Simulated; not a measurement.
## Liquid hydrogen fluoride at 273 K (116 atoms): cost and accuracy of settings

Aim: see how far forces, energy, pressure and gap of liquid hydrogen fluoride at 273 K (116 atoms) move when the settings change, and what each change costs. A setting counts as converged where the r.m.s. difference of forces stays under 1 % of the r.m.s. force.

Program: an electronic-structure code. Level of theory: Kohn-Sham DFT, PBE, PAW (set soft_2), plane waves. Results are calculated unless marked as measured.

**What experiment says.** Intramolecular bond length from neutron diffraction on liquid DF at 293 K by Deraman et al. (1985), quoted for comparison with the model (as quoted in “Towards an effective potential for the monomer, dimer, hexamer, solid   and liquid forms of hydrogen fluoride”, 1999, arxiv:cond-mat/9903051): nearest F–H distance 0.958 Å at 293 K; nearest F–F distance 2.56 Å at 293 K.

Most raw output is cut from this account.

## (1) Set-up

The cell holds 116 atoms: 58 F and 58 H. Cell: a = 12.435 Å, b = 12.435 Å, c = 12.435 Å, α = 90.0°, β = 90.0°, γ = 90.0°. 58 hydrogen fluoride placed at random, at 1 g/cm³; overlaps pushed apart, then 10 ps at 373 K with a harmonic two-site HF with charges of 0.5 e and a 12-6 site on F. Snapshot after 20 ps at 273 K and fixed volume. The starting density is a measured one.

Limits known from the start: The starting topology of bonds comes from the classical model, and needn't be the one that DFT or experiment would give. Only the Γ point is sampled, in a cell whose shortest periodic width is 12 Å.

## (2) Plane-wave single point

The first run fixes the reference, at a cutoff of 420 eV.

The input, input.yaml:

```yaml
crystal:
  lattice:
    - [12.43539, 0.0, 0.0]
    - [0.0, 12.43539, 0.0]
    - [0.0, 0.0, 12.43539]
  atoms:
    - { symbol: F, position: [0.80339, 0.85014, 0.89698] }
    - { symbol: H, position: [0.77376, 0.78042, 0.91503] }
    - { symbol: F, position: [0.61116, 0.14533, 0.91118] }
    - { symbol: H, position: [0.62759, 0.08041, 0.9461] }
    - { symbol: F, position: [0.90227, 0.24714, 0.30033] }
    - { symbol: H, position: [0.84509, 0.25867, 0.348] }
    - { symbol: F, position: [0.2448, 0.06647, 0.41149] }
    - { symbol: H, position: [0.23309, 0.12996, 0.36763] }
    - { symbol: F, position: [0.82888, 0.51261, 0.2029] }
    - { symbol: H, position: [0.7518, 0.52224, 0.21655] }
    - { symbol: F, position: [0.95578, 0.95448, 0.91422] }
    - { symbol: H, position: [0.89075, 0.92273, 0.88606] }
    - { symbol: F, position: [0.8329, 0.77746, 0.32349] }
    - { symbol: H, position: [0.87075, 0.84377, 0.32988] }
    - { symbol: F, position: [0.07046, 0.23319, 0.99689] }
    - { symbol: H, position: [0.02661, 0.19855, 0.05323] }
    - { symbol: F, position: [0.34047, 0.99348, 0.07483] }
    - { symbol: H, position: [0.37343, 0.92913, 0.04435] }
    - { symbol: F, position: [0.65253, 0.99334, 0.01779] }
    - { symbol: H, position: [0.66868, 0.95499, 0.08294] }
    - { symbol: F, position: [0.09216, 0.17487, 0.53323] }
    - { symbol: H, position: [0.0472, 0.19323, 0.5938] }
    - { symbol: F, position: [0.76325, 0.23078, 0.43525] }
    - { symbol: H, position: [0.75372, 0.18858, 0.49785] }
    - { symbol: F, position: [0.00851, 0.48175, 0.21829] }
    - { symbol: H, position: [0.93142, 0.49471, 0.20624] }
    - { symbol: F, position: [0.15556, 0.70252, 0.581] }
    - { symbol: H, position: [0.12492, 0.72441, 0.51378] }
    - { symbol: F, position: [0.32962, 0.54644, 0.45624] }
    - { symbol: H, position: [0.31869, 0.55892, 0.37765] }
    - { symbol: F, position: [0.30802, 0.9043, 0.38428] }
    - { symbol: H, position: [0.28098, 0.97382, 0.40367] }
    - { symbol: F, position: [0.24457, 0.29489, 0.69869] }
    - { symbol: H, position: [0.19425, 0.29026, 0.75825] }
    - { symbol: F, position: [0.41323, 0.75872, 0.3432] }
    - { symbol: H, position: [0.35723, 0.80847, 0.3627] }
    - { symbol: F, position: [0.58045, 0.29527, 0.25478] }
    - { symbol: H, position: [0.54341, 0.30283, 0.3228] }
    - { symbol: F, position: [0.15052, 0.39891, 0.29517] }
    - { symbol: H, position: [0.0965, 0.44289, 0.27181] }
    - { symbol: F, position: [0.79138, 0.65264, 0.45722] }
    - { symbol: H, position: [0.81659, 0.71, 0.40823] }
    - { symbol: F, position: [0.00582, 0.19333, 0.68813] }
    - { symbol: H, position: [0.95562, 0.21984, 0.73922] }
    - { symbol: F, position: [0.88575, 0.25531, 0.81917] }
    - { symbol: H, position: [0.84616, 0.25314, 0.884] }
    - { symbol: F, position: [0.29706, 0.15767, 0.13894] }
    - { symbol: H, position: [0.30541, 0.07595, 0.1283] }
    - { symbol: F, position: [0.28463, 0.58854, 0.27857] }
    - { symbol: H, position: [0.26249, 0.6228, 0.21213] }
    - { symbol: F, position: [0.38418, 0.84305, 0.81016] }
    - { symbol: H, position: [0.31141, 0.82159, 0.78424] }
    - { symbol: F, position: [0.48699, 0.35448, 0.4031] }
    - { symbol: H, position: [0.46288, 0.34765, 0.47445] }
    - { symbol: F, position: [0.79249, 0.26096, 0.97108] }
    - { symbol: H, position: [0.75159, 0.28203, 0.03642] }
    - { symbol: F, position: [0.55518, 0.72221, 0.23379] }
    - { symbol: H, position: [0.49207, 0.72191, 0.28075] }
    - { symbol: F, position: [0.0945, 0.85957, 0.25006] }
    - { symbol: H, position: [0.07387, 0.88065, 0.1781] }
    - { symbol: F, position: [0.69975, 0.67649, 0.62324] }
    - { symbol: H, position: [0.7456, 0.66359, 0.56288] }
    - { symbol: F, position: [0.7554, 0.14228, 0.60841] }
    - { symbol: H, position: [0.71204, 0.10462, 0.65848] }
    - { symbol: F, position: [0.64499, 0.88393, 0.16139] }
    - { symbol: H, position: [0.61177, 0.82266, 0.19074] }
    - { symbol: F, position: [0.54154, 0.71267, 0.94082] }
    - { symbol: H, position: [0.56958, 0.66828, 0.88741] }
    - { symbol: F, position: [0.01415, 0.06199, 0.40238] }
    - { symbol: H, position: [0.04002, 0.10544, 0.46181] }
    - { symbol: F, position: [0.68032, 0.01187, 0.70275] }
    - { symbol: H, position: [0.64363, 0.94999, 0.72023] }
    - { symbol: F, position: [0.58908, 0.63236, 0.77209] }
    - { symbol: H, position: [0.62414, 0.66268, 0.71034] }
    - { symbol: F, position: [0.95042, 0.20482, 0.13042] }
    - { symbol: H, position: [0.93423, 0.2088, 0.20704] }
    - { symbol: F, position: [0.91613, 0.94308, 0.3107] }
    - { symbol: H, position: [0.96243, 0.99897, 0.33837] }
    [... 32 atom lines left out ...]
    - { symbol: F, position: [0.38804, 0.54779, 0.62584] }
    - { symbol: H, position: [0.34921, 0.54355, 0.56047] }
    - { symbol: F, position: [0.37136, 0.30992, 0.55943] }
    - { symbol: H, position: [0.32038, 0.30591, 0.61659] }
    - { symbol: F, position: [0.15708, 0.28928, 0.85102] }
    - { symbol: H, position: [0.12177, 0.27195, 0.91908] }
kpoints:
  mp_grid: { grid: [1, 1, 1] }
hamiltonian:
  xc: pbe
scf:
  occupations: { method: gaussian, width: 0.05 }
output:
  forces: true
  stress: true
  populations: true
  dos:
    method: { smearing: { sigma: 0.1 } }
    de: 0.1
    projected: { site_lists: { F: [F], H: [H] } }
  eigenvalues: true
  write_density: true
  write_potential: true
  volumetric_format: npy
```

Command:

```console
> dft run input.yaml --threads 4 --pin off --max-ram 8192MiB --backend cpu --events-out ev --progress --plain --runs-dir out
```

Wall time 9.5 s (4 threads of AMD EPYC 9R45, shared host); peak memory 2.3 GiB; 35 s of CPU time.

The program notes that the exchange-correlation potential is rough where the density is thin.

Numbers from this run:

| Item | Value |
| --- | --- |
| free energy | -47815.7666 eV |
| free energy per atom | -412.2049 eV/atom |
| SCF cycles | 9 |
| pressure | 3.839 GPa |
| r.m.s. force component | 0.7221 eV/Å |
| longest force | 3.869 eV/Å |
| Fermi energy | -2.338 eV |
| gap (highest filled to lowest empty level) | 7.176 eV |
| spilling of the projection | 0.006809 |

The r.m.s. force component of 0.72 eV/Å and the pressure of 3.8 GPa set the scale for the differences below.

## (3) Cutoff 200 eV

A lower cutoff means fewer plane waves; the question is what that does to the forces. It goes from 420 to 200 eV.

input.yaml, the sections that differ from step 2:

```yaml
output:
  forces: true
  stress: true
  populations: true
  dos:
    method: { smearing: { sigma: 0.08 } }
    de: 0.1
    projected: { site_lists: { F: [F], H: [H] } }
  eigenvalues: true
basis:
  ecutwfc: "200 eV"
# crystal, kpoints, hamiltonian, scf: as in step 2
```

The job ended after 3.8 s (4 threads; peak memory 0.99 GiB).

The program notes that the cutoff lies under the one recommended for these potentials.

Forces differ from the reference by 1187 meV/Å r.m.s., 164 % of their size, far over a tolerance of 1 %; the energy by +5521 meV/atom, the pressure by -4.7 GPa and the gap by -0.042 eV. The setting is coarser than the default on purpose.

## (4) Support functions medium

With localised support functions most steps grow linearly with size, though the diagonalisation grows faster unless the density matrix is cut; this run measures error and cost at this size. Besides, the program derives a nominal cutoff of 631 eV for this run, against the reference's 420.

This step: Kohn-Sham DFT, PBE, PAW (set soft_2), localised support functions (medium).

input.yaml, the sections that differ from step 3:

```yaml
scf:
  occupations: { method: gaussian, width: 0.05 }
  eigensolver: { kind: { support_functions: { accuracy: medium } } }
  max_iter: 150
output:
  forces: true
  stress: true
  populations: true
  dos:
    method: { smearing: { sigma: 0.1 } }
    de: 0.1
    projected: { site_lists: { F: [F], H: [H] } }
  eigenvalues: true
# crystal, kpoints, hamiltonian: as in step 3
# basis: removed
```

Run time: 87 s. Hardware: 4 threads; peak memory 4.1 GiB.

The program notes that the band table was not solved further than the SCF left it and it switched symmetry off.

Keys that differ from the reference: support_functions.accuracy = "medium" and scf.max_iter = 150.

Forces differ from the reference by 17 meV/Å r.m.s., 2.3 % of their size, over a tolerance of 1 %; the energy by -7.4 meV/atom and the pressure by -0.056 GPa. It took 87 s and 11 cycles; the reference's time can't be set against it, since the two runs asked for unlike analyses.

## (5) Support functions high

The cell is solved in localised support functions.

This step: Kohn-Sham DFT, PBE, PAW (set soft_2), localised support functions (high).

input.yaml, the sections that differ from step 4:

```yaml
scf:
  occupations: { method: gaussian, width: 0.05 }
  eigensolver: { kind: { support_functions: { accuracy: high } } }
  max_iter: 150
output:
  forces: true
  stress: true
  populations: true
  dos:
    method: { smearing: { sigma: 0.15 } }
    de: 0.1
    projected: { site_lists: { F: [F], H: [H] } }
  eigenvalues: true
# crystal, kpoints, hamiltonian: as in step 4
```

Run time: 2 s. Hardware: 4 threads; peak memory 1 GiB.

The run ended with an error.

The program's message: “Error: memory limit exceeded: the `scf loop` phase needs 17.90 GiB against the run's memory maximum of 8.00 GiB; largest carriers: support functions 12.24 GiB, kept support functions 2.28 GiB, density …”

The refusal is over memory: the job needs 17.90 GiB where 8.00 GiB were allowed.

## (6) Support functions high

After the refusal for memory the run is tried again with basis.xc_grid typed, in the hope of saving memory. Against the reference, the basis becomes support functions and the exchange-correlation grid changes.

Edit input.yaml of step 5 so:

```diff
@@ -24 +24,3 @@
   eigenvalues: true
+basis:
+  xc_grid: 1
```

Elapsed: 2 s, on 4 threads; peak memory 0.99 GiB.

The run ended with an error.

The program's message: “Error: memory limit exceeded: the `scf loop` phase needs 17.80 GiB against the run's memory maximum of 8.00 GiB; largest carriers: support functions 12.24 GiB, kept support functions 2.28 GiB, density …”

The refusal is over memory: the job needs 17.80 GiB where 8.00 GiB were allowed.

## (7) Functional RPBE

This functional strengthens the gradient correction of exchange, which tends to weaken binding against PBE.

This step: Kohn-Sham DFT, RPBE, PAW (set soft_2), plane waves.

input.yaml, the sections that differ from step 6:

```yaml
hamiltonian:
  xc: rpbe
scf:
  occupations: { method: gaussian, width: 0.05 }
# crystal, kpoints, output: as in step 6
# basis: removed
```

Run time: 9.2 s. Hardware: 4 threads; peak memory 2.3 GiB.

Forces differ from the reference by 96 meV/Å r.m.s., 13 % of their size; the pressure by +0.64 GPa and the gap by -0.13 eV.

## (8) Other settings

Changed here: scf.initial_density.chi_scale = 0.0, scf.occupations.method = "tetrahedron", scf.occupations.width removed and total_charge = 1.

This step: Kohn-Sham DFT, PBE, PAW (set soft_2), plane waves.

input.yaml, the sections that differ from step 7:

```yaml
hamiltonian:
  xc: pbe
scf:
  occupations: { method: tetrahedron }
  initial_density: { chi_scale: 0.0 }
output:
  forces: true
  stress: true
  populations: true
  dos:
    method: { smearing: { sigma: 0.1 } }
    de: 0.1
    projected: { site_lists: { F: [F], H: [H] } }
  eigenvalues: true
total_charge: 1
# crystal, kpoints: as in step 7
```

The job ended after 4.2 min (4 threads; peak memory 2.5 GiB; 16 min of CPU time).

Notices of the run: tetrahedra set aside.

The program set the tetrahedra aside and kept another filling, so they aren't tested. Forces differ from the reference by 67 meV/Å r.m.s., 9.3 % of their size.

Runs without a result: support functions high (refused); support functions high (refused).

## (9) All settings compared

Differences are against the plane-wave reference (Kohn-Sham DFT, PBE, PAW (set soft_2), plane waves), whose r.m.s. force component is 0.722 eV/Å. Energies are set beside the reference only for runs with its functional, potentials and electron count. The program adds a Pulay correction for the finite basis to its stress, so pressure follows the cutoff otherwise than in a code without one. Times are for 4 threads of AMD EPYC 9R45, shared host. The reference's time includes grids, which some other runs skip.

```csv
run,"Δ force, r.m.s. (meV/Å)",share of r.m.s. force (%),Δ energy (meV/atom),Δ pressure (GPa),Δ gap (eV),cycles,time,host memory (GiB)
reference,-,-,-,-,-,9,9.5 s,2.3
cutoff 200 eV,1187,164,5521,-4.67,-0.0416,9,3.8 s,0.99
support functions medium,16.6,2.30,-7.45,-0.0559,-3.0e-4,11,87 s,4.1
functional RPBE,96.1,13.3,-,0.645,-0.127,9,9.2 s,2.3
"scf.initial_density.chi_scale = 0.0, scf.occupations.method = "tetrahedron", scf.occupations.width removed and total_charge = 1",67.1,9.29,-,-,-,84,4.2 min,2.5
```

## (10) The reference in detail

The comparisons rest on this run, so its electronic structure is set out here.

Length of the force by element:

```csv
element,coordination,atoms,mean length of the force (eV/Å),spread,least,most
F,all,58,1.26,0.611,0.314,3.87
H,all,58,0.908,0.587,0.0701,2.99
```

Löwdin charges by element (they lack the spilled electrons, 0.027 e an atom on average):

```csv
element,coordination,atoms,mean charge (e),spread,least,most
F,all,58,-0.439,0.0182,-0.482,-0.401
H,all,58,0.493,0.007,0.479,0.514
```

States in the cell by windows of 1 eV, zero at the Fermi level; the larger projections on atomic orbitals stand beside the total:

```csv
from (eV),to (eV),total,F p,H s
-10,-9,15.7,12.3,2.1
-9,-8,12.9,10.5,1.3
-8,-7,17.7,15.2,1.2
-7,-6,19.9,18.1,0.7
-6,-5,90.9,89.8,0.3
-5,-4,130.3,129.7,0.1
-4,-3,17.5,17.4,0.0
-3,3,0.0,0.0,0.0
3,4,2.0,0.0,1.2
4,5,11.6,0.4,5.9
```

Between -26 and -10 eV lie 150 more states.

The levels nearest the highest filled one (over half full), pooled over k-points and spins:

```csv
level less the highest filled one (eV),occupation
-0.269,2
-0.240,2
-0.198,2
-0.183,2
-0.0201,2
0,2
7.18,0
8.17,0
8.23,0
8.36,0
8.40,0
8.52,0
```

Valence density in the ab plane at fractional z = 0.218, with atoms of F and H within 0.2 Å of it. It is the smooth field of the valence electrons, not physical close to the nuclei.

Values in units of 1e0 e/Å³, 13 rows by 16 columns, each cell a mean:
```
0.0 0.1 0.1 0.0 0.0 0.0 0.0 0.0 0.0 0.1 0.2 0.0 0.0 0.0 0.1 0.1
0.4 3.1 0.8 0.0 0.0 0.0 0.0 0.0 0.0 0.3 0.8 0.2 0.0 0.0 0.0 0.0
0.1 0.9 0.3 0.0 0.0 0.0 0.0 0.0 0.4 0.6 0.2 0.0 0.0 0.0 0.0 0.0
0.0 0.0 0.0 0.0 0.0 0.0 0.0 0.2 3.9 3.9 0.1 0.0 0.0 0.0 0.0 0.0
0.0 0.0 0.0 0.2 0.6 0.1 0.0 0.0 0.4 0.4 0.0 0.0 0.0 0.0 0.0 0.0
0.3 0.0 0.0 0.1 0.7 0.2 0.1 0.5 0.2 0.3 1.1 0.4 0.6 1.7 0.2 0.2
6.6 0.4 0.0 0.0 0.0 0.0 0.6 6.7 1.9 1.5 7.1 1.4 1.6 5.3 0.8 2.7
1.1 0.2 0.2 0.1 0.0 0.0 0.3 0.6 0.2 0.1 0.3 0.1 0.1 0.1 0.1 0.5
0.0 0.0 0.1 0.0 0.0 0.3 0.8 0.2 0.4 1.4 0.3 0.0 0.0 0.0 0.0 0.0
0.0 0.0 0.0 0.0 0.0 0.2 0.3 0.1 0.4 1.7 0.3 0.0 0.0 0.1 0.2 0.2
0.0 0.0 0.0 0.1 0.2 0.1 0.0 0.0 0.0 0.0 0.0 0.0 0.0 0.0 0.3 0.4
0.0 0.0 0.0 0.0 0.1 0.1 0.0 0.0 0.0 0.0 0.0 0.0 0.0 0.0 0.0 0.0
0.0 0.0 0.0 0.0 0.0 0.0 0.0 0.0 0.0 0.0 0.0 0.0 0.0 0.0 0.0 0.0
```
Columns run along a (12.4 Å), rows up along b (12.4 Å). Atoms in or near the plane, at fractional coordinates: F at (0.83, 0.51), H at (0.75, 0.52), F at (0.01, 0.48), H at (0.93, 0.49), H at (0.26, 0.62), F at (0.56, 0.72), H at (0.93, 0.21), F at (0.47, 0.49), F at (0.65, 0.50), H at (0.57, 0.51).

(Part 1 of 2 ends here.)

[Logs are printed without paths, hosts, clocks, repeated set-up lines and the standing remarks that a program may print on its own settings, such as how far it seeks lower states.]

[Hosts, paths, dates, database ids (printed as entryN), source tags and the programs' standing remarks are cut or masked in the printed files.]
